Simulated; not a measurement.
# CaSnO3 (R-3): band gap by G0W0 on LDA, part 2 of 2

Wanted: the gap of CaSnO3 (R-3) with a many-body correction, and the time that it takes.

LDA, then G0W0 on it, plane waves, PAW. Known limits of the many-body steps: finite bands, screening cutoff and k mesh; no spin-orbit coupling in G0W0.

So far. Step 2 (Bands along the symmetry lines): Over mesh and path the gap is 3.240 eV, from k = (0.167, 0.333, -0.167) to k = Γ. The least direct gap found is 3.586 eV, at k = Γ.

In doubt: masses and optical values from hybrid runs of this build are listed as unsure (in some of the runs), which bears on the screening that GW takes from such a start.

### 3. The quasiparticle correction

G0W0 replaces the xc potential by a self-energy built once from the orbitals of the start. Levels are corrected in the window of bands that the input names, at points of the mesh.

This step: G0W0 on LDA, plane waves, PAW.

Contents of input.yaml:

```yaml
crystal:
  lattice:
    - [2.7435189152, 1.5839713842, 5.0955018022]
    - [-2.7435189152, 1.5839713842, 5.0955018022]
    - [0.0, -3.1679427685, 5.0955018022]
  atoms:
    - { symbol: Ca, position: [0.633, 0.633, 0.633] }
    - { symbol: Ca, position: [0.367, 0.367, 0.367] }
    - { symbol: Sn, position: [0.8447, 0.8447, 0.8447] }
    - { symbol: Sn, position: [0.1553, 0.1553, 0.1553] }
    - { symbol: O, position: [0.8, 0.04, 0.447] }
    - { symbol: O, position: [0.04, 0.447, 0.8] }
    - { symbol: O, position: [0.447, 0.8, 0.04] }
    - { symbol: O, position: [0.2, 0.96, 0.553] }
    - { symbol: O, position: [0.96, 0.553, 0.2] }
    - { symbol: O, position: [0.553, 0.2, 0.96] }
kpoints:
  mp_grid: { grid: [4, 4, 4] }
hamiltonian:
  xc: lda
  pseudopotentials: { kind: paw, source: dft }
scf:
  occupations: { method: fixed }
gw:
  n_empty_bands: 1567
  ecut_chi: 300
  qp_bands: [v2, c2]
  qp_kpoints: band_edges
  screening: { model: contour_deformation }
```

Launch:

```sh
> dft run input.yaml --threads 3 --pin off --max-ram 64512MiB --backend cuda --events-out ev --progress --plain --runs-dir out --devices 1 --max-vram 24GiB  # rebuilt from the run's record
```

Numbers of over 12 decimals in the logs are rounded to 6 here.

The log of the run:

```text
GPUs: using 1 of 1 available (devices: 1).
[...]
GPU FFT provider: cuFFT
GPU libraries: cuBLAS 13.8.2, cuFFT 12.4.0, cuSOLVER 12.3.4
Crystal: 10 atoms, lattice volume = 132.860 Å³
Basis set: ecut = 930 eV, 8575 PW (Γ)
Bands: 60, of which v1, the nominal top of the filled ones, is band 50 counted from 1 (49 counted from 0)
Symmetry: 6 space group operations
[...]
k-points: 14 of 64
[...]
GPU buffer pool allocated for 373248 grid points (all kernels)
[...]
SCF iter   1: F=—  HF=-26049.722674 eV  |F-HF|=—  |Δ(HF+E_count)|=         —  Δρ=7.78e-2  dr2=1.11e1  ethr=3.10e-3  ⟨swp⟩=6.1  Hψ=3127  notcnv=0  defer=101
[...]
SCF iter   9: F=-26045.913703 eV  HF=-26045.913703 eV  |F-HF|=1.54e-9  |Δ(HF+E_count)|=   4.87e-8  Δρ=4.79e-6  dr2=3.46e-8  ethr=1.00e-10  ⟨swp⟩=13.9  Hψ=4618  notcnv=0
SCF 1 converged in 9 iterations: F = -26045.913703 eV  dr2 = 3.46e-8
[...]
NSCF: frozen V_eff on 14 k-points
the band table was solved once the SCF had ended and its energy, with any forces and stress, was formed, with the checks that follow a solve (3161 applications of the Hamiltonian). They found nothing against the state; the energy, forces and stress were not computed again (output.eigenvalues in the input reference)
[...]
G₀W₀ screening: q 1/14
[... further progress lines ...]
[...]
SCF converged after 9 iterations
Free energy (F): -26045.913703 eV
[...]
Internal energy: -26045.913703 eV  (E = F + TS)
E sigma→0 (E₀):  -26045.913703 eV
Fermi energy:    8.224944 eV
[...]
--- Band table (eV; the first three rows and the last of 14) ---
  k-point 0: bands = [... 46 lower, 7.8571, 7.8758, 7.9063, 7.9063, 11.4958, 14.7179, 14.9512, 14.9512, ... 6 higher]
  k-point 1: bands = [... 46 lower, 7.8444, 7.9195, 8.0037, 8.1161, 12.5310, 14.4660, 14.6588, 14.7778, ... 6 higher]
  k-point 2: bands = [... 46 lower, 7.8914, 8.0015, 8.0269, 8.0428, 13.7754, 14.2844, 14.7201, 14.7441, ... 6 higher]
  k-point 13: bands = [... 46 lower, 8.0184, 8.0184, 8.0241, 8.0241, 12.8956, 14.6157, 15.1373, 15.1373, ... 6 higher]
--- G₀W₀: contour deformation, 7 samples at zero and on the imaginary axis and 2 off it, 64 q-points, 1567 empty bands' worth ---
  eigenvalues of the whole cell's RPA ε∞ on this k-mesh (on a slab, of 1 + 4πα/V) = 3.3930, 3.7732, 3.7732; static W/v taken at q = 0 is 0.273760
  bands read: the sum over 1617 bands ends inside a degenerate multiplet in 1 slot, whose members it reads at an even weight; the widest, k=13: bands 1617 to 1618 (counted from 1) at 1/2 each
  gw.qp_kpoints: band_edges: 14 of 14 stored k-points solved, in 1 pass; an edge of the gap read off the rows below is read off those points alone
    ik  band        ε_KS         Σx   Σc(E_QP)       V_xc       Z   E_QP_lin       E_QP  E_QP is
     0    49      7.9063   -25.9216     3.9369   -20.8055  0.7573     6.7078     6.7271  root
     0    50      7.9063   -25.9216     3.9369   -20.8055  0.7573     6.7078     6.7271  root
     0    51     11.4958   -11.4258    -3.7374   -16.0001  0.8259    12.3370    12.3327  root
     0    52     14.7179    -7.6402    -5.2816   -14.6080  0.8126    16.4406    16.4041  root
     1    49      8.0037   -25.8926     4.0413   -20.6625  0.7552     6.7951     6.8150  root
     1    50      8.1161   -26.2845     3.9367   -21.1762  0.7571     6.9260     6.9445  root
     1    51     12.5310   -12.7011    -3.8311   -17.4527  0.8142    13.4573    13.4514  root
     1    52     14.4660    -7.4388    -5.1023   -14.1284  0.8190    16.0830    16.0532  root
     2    49      8.0269   -25.9245     4.0896   -20.6225  0.7559     6.7937     6.8145  root
     2    50      8.0428   -25.7613     4.1607   -20.3807  0.7538     6.8015     6.8230  root
     2    51     13.7754   -12.8530    -4.4275   -18.4545  0.8057    14.9619    14.9494  root
     2    52     14.2844    -9.3498    -4.9706   -15.8089  0.8161    15.7967    15.7728  root
     3    49      8.0573   -26.0688     3.9894   -20.8915  0.7563     6.8501     6.8696  root
     3    50      8.2143   -26.3370     4.0105   -21.1369  0.7566     7.0056     7.0247  root
     3    51     12.6268   -12.7340    -3.9346   -17.6436  0.8140    13.6086    13.6019  root
     3    52     14.3062    -7.2617    -5.0737   -13.9082  0.8211    15.9076    15.8789  root
     4    49      8.0743   -26.2141     3.9900   -21.0506  0.7559     6.8819     6.9008  root
     4    50      8.2056   -26.1059     4.0988   -20.7948  0.7555     6.9730     6.9935  root
     4    51     13.6344   -12.5965    -4.4665   -18.2763  0.8087    14.8608    14.8477  root
     4    52     14.1936    -8.5996    -5.0169   -15.1373  0.8195    15.7396    15.7144  root
     5    49      8.0558   -26.1220     4.0014   -20.9385  0.7563     6.8546     6.8738  root
     5    50      8.1990   -26.2072     4.0759   -20.9264  0.7555     6.9741     6.9942  root
     5    51     13.4776   -12.2815    -4.3818   -17.8392  0.8106    14.6654    14.6535  root
     5    52     14.3095    -7.6893    -4.9444   -14.1187  0.8195    15.8194    15.7945  root
     6    49      8.0044   -25.9520     4.0154   -20.7426  0.7565     6.7907     6.8106  root
     6    50      8.1915   -26.3178     4.0338   -21.0890  0.7564     6.9772     6.9966  root
     6    51     13.6555   -12.1674    -4.5810   -18.0334  0.8109    14.9556    14.9405  root
     6    52     14.3935    -9.0795    -5.0190   -15.6186  0.8133    15.9398    15.9135  root
     7    49      7.9967   -26.1803     4.0295   -20.9694  0.7560     6.7960     6.8154  root
     7    50      8.0363   -25.8036     4.1396   -20.4429  0.7548     6.7939     6.8152  root
     7    51     13.7713   -12.6319    -4.7200   -18.6955  0.8096    15.1316    15.1148  root
     7    52     13.9856    -8.2307    -5.0052   -14.7851  0.8218    15.5606    15.5348  root
     8    49      8.0164   -26.2582     3.9123   -21.1726  0.7581     6.8245     6.8431  root
     8    50      8.0164   -26.2582     3.9123   -21.1726  0.7581     6.8245     6.8431  root
     8    51     12.1606   -12.6075    -3.7800   -17.2870  0.8175    13.0653    13.0600  root
     8    52     14.6250    -9.4508    -4.9883   -15.9453  0.8127    16.1567    16.1311  root
     9    49      8.0304   -26.1176     3.9834   -20.9528  0.7570     6.8299     6.8491  root
     9    50      8.1742   -26.1740     4.0441   -20.9277  0.7560     6.9523     6.9721  root
     9    51     13.1045   -13.4063    -4.1415   -18.6230  0.8089    14.1886    14.1796  root
     9    52     14.4594    -8.9936    -4.9615   -15.4447  0.8147    15.9737    15.9488  root
[...]
11    49      8.1111   -26.2425     3.9570   -21.1008  0.7576     6.9075     6.9265  root
    11    50      8.1903   -26.2584     4.0088   -21.0598  0.7563     6.9814     7.0007  root
    11    51     13.2056   -13.3311    -4.3250   -18.8313  0.8091    14.3921    14.3808  root
    11    52     14.5474    -7.7326    -5.0221   -14.2814  0.8164    16.1017    16.0740  root
    12    49      8.0099   -26.0950     4.0046   -20.9039  0.7566     6.8040     6.8235  root
    12    50      8.1236   -26.0703     4.0595   -20.8081  0.7559     6.9008     6.9209  root
    12    51     13.8207   -11.6993    -4.7859   -17.8887  0.8118    15.2433    15.2243  root
    12    52     14.1773   -10.7709    -4.9092   -17.1316  0.8104    15.6508    15.6286  root
    13    49      8.0241   -26.3061     4.0015   -21.1231  0.7562     6.8234     6.8426  root
    13    50      8.0241   -26.3061     4.0015   -21.1231  0.7562     6.8234     6.8426  root
    13    51     12.8956   -13.6684    -4.1120   -18.8404  0.8095    13.9641    13.9556  root
    13    52     14.6157   -10.6665    -4.2154   -15.8763  0.8120    15.6197    15.6101  root
```

Run time: 5 min. Hardware: 1 × NVIDIA H100 80GB HBM3 (shared by 3 runs) with 3 threads of AMD EPYC 7R13 (Zen 3), shared host; peak memory 11 GiB.

Numbers from this step:

```
bands summed                                    : 1617
RPA ε∞ on this mesh (eigenvalues)               : 3.393, 3.773, 3.773
plane waves in the screening matrix             : 1581
q-points in the mesh                            : 64
G0W0 gap over the corrected points              : 5.308 eV
k of the valence top                            : 0, 0.25, 0.25
k of the conduction bottom                      : 0, 0, 0
starting gap on the mesh                        : 3.271 eV
Z at the valence top                            : 0.7566
Z at the conduction bottom                      : 0.8259
least direct G0W0 gap over the corrected points : 5.606 eV
```

Over all 14 irreducible mesh points the G0W0 gap is 5.308 eV, from k = (0.000, 0.250, 0.250) to k = Γ. The LDA gap of this run on the mesh is 3.271 eV. Other states bound it: the two that bound the G0W0 gap lie 3.281 eV apart in LDA, so state for state the correction is 5.308 − 3.281 = +2.027 eV, while gap against gap it is 5.308 − 3.271 = +2.037 eV. The start of this run differs from the step before in mesh (6×6×6 and 4×4×4), files (soft_2 PAW and hard PAW) and plane-wave cutoff (420 eV and 930 eV).

Labels follow the order of the start: v1 is the top filled band, c1 the lowest empty one; levels that stay degenerate share a row, the window can cut a multiplet, doubted levels are not marked in this list, bands outside the window were not corrected, and the list may be a part of the corrected levels. The levels before and after the correction (eV, zero at the valence-band top of each column):

```csv
,conduction bottom,valence top
Kohn-Sham,3.27,0.00
G0W0,5.31,0.00
```

```csv
,level,occupation,energy (eV)
Kohn-Sham,Γ v2-v1,2,-0.319
Kohn-Sham,Γ c1,0,3.271
Kohn-Sham,Γ c2,0,6.493
Kohn-Sham,(0 0.25 0.25) v2,2,-0.168
Kohn-Sham,(0 0.25 0.25) v1,2,-0.011
Kohn-Sham,(0 0.25 0.25) c1,0,4.402
Kohn-Sham,(0 0.25 0.25) c2,0,6.081
G0W0,Γ v2-v1,2,-0.298
G0W0,Γ c1,0,5.308
G0W0,Γ c2,0,9.379
G0W0,(0 0.25 0.25) v2,2,-0.155
G0W0,(0 0.25 0.25) v1,2,0.000
G0W0,(0 0.25 0.25) c1,0,6.577
G0W0,(0 0.25 0.25) c2,0,8.854
```

The parts of the quasiparticle energy for the two states that bound the G0W0 gap, in eV on the run's own scale (QP = start + Σx + Σc − Vxc, with Σc at the quasiparticle energy):

```csv
edge,k,band,start,Σx,Σc,Vxc,Z,QP
valence top,"(0.000, 0.250, 0.250)",50,8.214,−26.337,4.011,−21.137,0.757,7.025
conduction bottom,Γ,51,11.496,−11.426,−3.737,−16.000,0.826,12.333
```

### 4. Spin-orbit coupling

This run has two-component orbitals with spin-orbit coupling.

This step: DFT, LDA with spin-orbit coupling, plane waves, PAW.

Edit input.yaml of step 3 so:

```diff
@@ -17,13 +17,24 @@
 kpoints:
-  mp_grid: { grid: [4, 4, 4] }
+  mp_grid: { grid: [6, 6, 6] }
+  band_path:
+    path:
+      - [0.0, 0.0, 0.0]
+      - [-0.5, -0.5, -0.5]
+      - [-0.5, -0.23108797, -0.76891203]
+      - [-0.23108797, 0.23108797, -0.5]
+      - [0.0, 0.0, -0.5]
+      - [0.0, 0.36554398, -0.36554398]
+      - [-0.36554398, 0.0, -0.63445602]
+      - [-0.5, 0.0, -0.5]
+      - [0.1666666667, 0.3333333333, -0.1666666667]
+    npoints: 1
 hamiltonian:
   xc: lda
-  pseudopotentials: { kind: paw, source: dft }
 scf:
   occupations: { method: fixed }
-gw:
-  n_empty_bands: 1567
-  ecut_chi: 300
-  qp_bands: [v2, c2]
-  qp_kpoints: band_edges
-  screening: { model: contour_deformation }
+  n_extra_bands: 14
+magnetization:
+  noncollinear: true
+  spin_orbit: true
+output:
+  eigenvalues: true
```

The log of the run:

```text
[...]
GPUs: using 1 of 1 available (devices: 1).
[...]
non-collinear run that drives no moment, with spin-orbit: no starting moment large enough to seed its density (crystal.atoms[].spin), no starting occupations that ask for one, no magnetisation constraint and no magnetic field, so the semilocal B_xc is pinned to zero
[...]
GPU FFT provider: cuFFT
GPU libraries: cuBLAS 13.8.2, cuFFT 12.4.0, cuSOLVER 12.3.4
Crystal: 10 atoms, lattice volume = 132.860 Å³
Basis set: ecut = 420 eV, 2579 PW (Γ)
Bands: 98, of which v1, the nominal top of the filled ones, is band 84 counted from 1 (83 counted from 0)
Symmetry: 6 space group operations + 6 with time reversal
[...]
k-points: 40 of 216
Projection manifold: j_resolved (fully-relativistic pseudo-atomic orbitals)
[...]
GPU buffer pool allocated for 91125 grid points (all kernels)
[...]
SCF iter   1: F=—  HF=-18652.328228 eV  |F-HF|=—  |Δ(HF+E_count)|=         —  Δρ=7.47e-2  dr2=1.25e1  dr2_m=0.00e0 (ungated)  ethr=3.10e-3  |M|=0.00e0 ∫|m|=0.00e0 μB  |m|>n=0.0e0 m-floor=0.0e0 τ_xc=0.0e0  β_m=0.30  ⟨swp⟩=10.4  Hψ=9441  notcnv=0  defer=384
[...]
spin=Noncollinear: Resta preconditioning applied to the charge; magnetization (m_x, m_y, m_z) channels mix plain (no charge-response kernel on spin).
SCF iter   2: F=—  HF=-18649.922911 eV  |F-HF|=—  |Δ(HF+E_count)|=    2.41e0  Δρ=4.90e-2  dr2=5.18e0  dr2_m=0.00e0 (ungated)  ethr=3.10e-3  |M|=0.00e0 ∫|m|=0.00e0 μB  |m|>n=0.0e0 m-floor=0.0e0 τ_xc=0.0e0  β_m=0.56  ⟨swp⟩=4.8  Hψ=4552  notcnv=0  defer=366
[...]
SCF iter   9: F=-18648.055798 eV  HF=-18648.055798 eV  |F-HF|=4.16e-8  |Δ(HF+E_count)|=   2.56e-7  Δρ=7.65e-6  dr2=7.97e-8  dr2_m=0.00e0 (ungated)  ethr=1.19e-10  |M|=0.00e0 ∫|m|=0.00e0 μB  |m|>n=0.0e0 m-floor=0.0e0 τ_xc=0.0e0  ⟨swp⟩=17.3  Hψ=10475  notcnv=0
SCF 1 converged in 9 iterations: F = -18648.055798 eV  dr2 = 7.97e-8
[...]
SCF converged after 9 iterations
Magnetization: |M| = 0.0000 μB,  M = (+0.0000, +0.0000, +0.0000) μB
Absolute magnetization: 0.0000 μB (∫|m|)
  site 0: m = (+0.0000, +0.0000, +0.0000) μB, |m| = 0.0000 μB  (R = 0.95 Å)
  site 1: m = (+0.0000, +0.0000, +0.0000) μB, |m| = 0.0000 μB  (R = 0.95 Å)
  site 2: m = (+0.0000, +0.0000, +0.0000) μB, |m| = 0.0000 μB  (R = 0.83 Å)
  site 3: m = (+0.0000, +0.0000, +0.0000) μB, |m| = 0.0000 μB  (R = 0.83 Å)
  site 4: m = (+0.0000, +0.0000, +0.0000) μB, |m| = 0.0000 μB  (R = 0.83 Å)
  site 5: m = (+0.0000, +0.0000, +0.0000) μB, |m| = 0.0000 μB  (R = 0.83 Å)
  site 6: m = (+0.0000, +0.0000, +0.0000) μB, |m| = 0.0000 μB  (R = 0.83 Å)
  site 7: m = (+0.0000, +0.0000, +0.0000) μB, |m| = 0.0000 μB  (R = 0.83 Å)
  site 8: m = (+0.0000, +0.0000, +0.0000) μB, |m| = 0.0000 μB  (R = 0.83 Å)
  site 9: m = (+0.0000, +0.0000, +0.0000) μB, |m| = 0.0000 μB  (R = 0.83 Å)
Free energy (F): -18648.055798 eV
[...]
Internal energy: -18648.055798 eV  (E = F + TS)
E sigma→0 (E₀):  -18648.055798 eV
Fermi energy:    7.378246 eV
[...]
--- Band table (eV; the first three rows and the last of 40) ---
  k-point 0: bands = [... 80 lower, 7.0321, 7.0321, 7.0388, 7.0388, 10.6213, 10.6213, 13.8405, 13.8405, ... 10 higher]
  k-point 1: bands = [... 80 lower, 7.1090, 7.1090, 7.2014, 7.2014, 11.1469, 11.1469, 13.6881, 13.6881, ... 10 higher]
  k-point 2: bands = [... 80 lower, 7.1414, 7.1414, 7.2314, 7.2314, 12.1983, 12.1983, 13.5259, 13.5259, ... 10 higher]
  k-point 39: bands = [... 80 lower, 7.1455, 7.1455, 7.1559, 7.1559, 12.0218, 12.0218, 13.7262, 13.7262, ... 10 higher]
```

Wall time 8.8 s (1 × NVIDIA H100 80GB HBM3 (shared by 3 runs) with 3 threads); peak memory 1.1 GiB.

This step gave:

```yaml
gap: 3.243 eV
valence_top_at: k = (0.167, 0.333, -0.167)
conduction_bottom_at: Γ
least_direct_gap: 3.583 eV
```

Over mesh and listed points the gap is 3.243 eV, from k = (0.167, 0.333, -0.167) to k = Γ. The least direct gap found is 3.583 eV, at k = Γ. LDA+SOC against LDA: 3.243 − 3.240 = +0.003 eV, with the same mesh, set of files (read in its fully relativistic form for the spin-orbit run) and cutoff, and both edges at the same k points. The spin-orbit run sees mesh and listed points alone, so its gap is an upper bound: the coupling can move an edge off these points, and the change over the zone, its sign included where it is small, is not known.

### 5. The runs together

Each gap is the least one over the points named; times are wall times on shared hosts, not benchmarks. A G0W0 time includes the run's own self-consistent start. Runs with listed points see these and the mesh alone, so an edge that moves elsewhere is missed. Rows marked * are further runs, not shown as steps, whose inputs differ from the G0W0 step on the same start in the columns given; solver thresholds can differ too.

```csv
level,mesh,"files, cutoff","bands summed, screening",points,gap (eV),valence top,conduction bottom,least direct gap (eV),time
LDA,6×6×6,"soft_2 PAW, 420 eV",-,mesh and path,3.240,"(0.167, 0.333, -0.167)",Γ,3.586,3 s
LDA+SOC,6×6×6,"soft_2 PAW, 420 eV",-,mesh and listed points,3.243,"(0.167, 0.333, -0.167)",Γ,3.583,8.8 s
G0W0@LDA*,4×4×4,"hard PAW, 930 eV","446, 120 eV",all 14 irreducible mesh points,5.094,"(0.000, 0.250, 0.250)",Γ,5.410,53 s
G0W0@LDA*,4×4×4,"hard PAW, 930 eV","903, 200 eV",all 14 irreducible mesh points,5.238,"(0.000, 0.250, 0.250)",Γ,5.544,2.1 min
G0W0@LDA,4×4×4,"hard PAW, 930 eV","1617, 300 eV",all 14 irreducible mesh points,5.308,"(0.000, 0.250, 0.250)",Γ,5.606,5 min
```

### 6. Results

| Quantity | Value |
| --- | --- |
| LDA gap over mesh and path | 3.240 eV, from k = (0.167, 0.333, -0.167) to k = Γ |
| G0W0@LDA gap over all 14 irreducible mesh points | 5.308 eV, from k = (0.000, 0.250, 0.250) to k = Γ |
| LDA+SOC gap over mesh and listed points | 3.243 eV |
| estimated limit in bands and cutoff, on this mesh | 5.397 eV |
| GW settings | 4×4×4 mesh, 1567 empty bands, screening to 300 eV, hard PAW files |
| known limits | finite bands, screening cutoff and k mesh; no spin-orbit coupling in G0W0 |

Over all 14 irreducible mesh points the G0W0 gap is 5.308 eV, from k = (0.000, 0.250, 0.250) to k = Γ. The LDA gap of this run on the mesh is 3.271 eV. Other states bound it: the two that bound the G0W0 gap lie 3.281 eV apart in LDA, so state for state the correction is 5.308 − 3.281 = +2.027 eV, while gap against gap it is 5.308 − 3.271 = +2.037 eV. The valence state moves by 7.025 − 8.214 = −1.189 eV and the conduction state by 12.333 − 11.496 = +0.837 eV, on the run's own scale; with 446 bands the edge states move by −0.711 and +1.102 eV, so the split between the edges depends on the bands and cutoff. Over mesh and path, LDA puts the valence top at k = (0.167, 0.333, -0.167), where no G0W0 correction was computed. The G0W0 gap over the whole zone is therefore not known from this run; at its settings it can only be equal to or under the 5.308 eV found, and no correction is carried over from another point. For the start itself the gap is 3.240 eV over mesh and path and 3.271 eV on the mesh of the G0W0 run, in runs that differ in mesh (6×6×6 and 4×4×4), files (soft_2 PAW and hard PAW) and plane-wave cutoff (420 eV and 930 eV). From 446 bands and 120 eV to 1617 bands and 300 eV the gap moves by 5.308 − 5.094 = +0.214 eV (rung by rung 5.094, 5.238, 5.308 eV); bands and screening cutoff rise together, so their parts are not told apart. A line in one over the bands through the two highest rungs gives 5.308 + (5.308 − 5.238) × 903 / (1617 − 903) = 5.397 eV, and through the pair below 5.238 + (5.238 − 5.094) × 446 / (903 − 446) = 5.379 eV. The two agree within 0.03 eV and the same two states bound the gap in each rung, so 5.397 eV is taken as an estimate of the limit on this mesh. G0W0 on other starts in this series, not shown as steps and not all at these settings: 6.039 eV on HSE06 (4×4×4, hard PAW, 903 bands, 200 eV). LDA+SOC against LDA: 3.243 − 3.240 = +0.003 eV, with the same mesh, set of files (read in its fully relativistic form for the spin-orbit run) and cutoff, and both edges at the same k points. The spin-orbit run sees mesh and listed points alone, so its gap is an upper bound: the coupling can move an edge off these points, and the change over the zone, its sign included where it is small, is not known. What spin-orbit coupling does to the G0W0 levels was not computed, so no sum with the G0W0 gap is formed. The G0W0 runs are scalar-relativistic. No pair of G0W0 runs that differ in the mesh alone is shown (4×4×4 is a supercell whose nearest images lie 22 Å apart), so the error from the mesh is not known here. G0W0 is shown with one set of atomic data (hard PAW), so the error from the files is not known here.

[Paths, hosts, dates, memory and timing lines, banners, echoed tables and standing remarks are left out of the program output.]

[Logs are printed without paths, hosts, clocks, repeated set-up lines and the standing remarks that a program may print on its own settings, such as how far it seeks lower states.]

[Runs of the session that timed out or met a known fault of the program may be left out.]

[Cells called generated may have been cut or substituted from an entry of the Crystallography Open Database or the Materials Project.]

[Hosts, paths, dates, database ids (printed as entryN), source tags and the programs' standing remarks are cut or masked in the printed files.]

[Where an RPA ε∞ is given, it is that of the G0W0 mesh and is not shown converged in it. Names of k-points follow the symmetry that the program found, which can be lower than the space group named. Band edges on a path are those of the sampled points; other points can move an edge, and change direct to indirect where valleys lie close.]

[Hybrid gaps are those of their k-mesh and are not shown converged in it.]
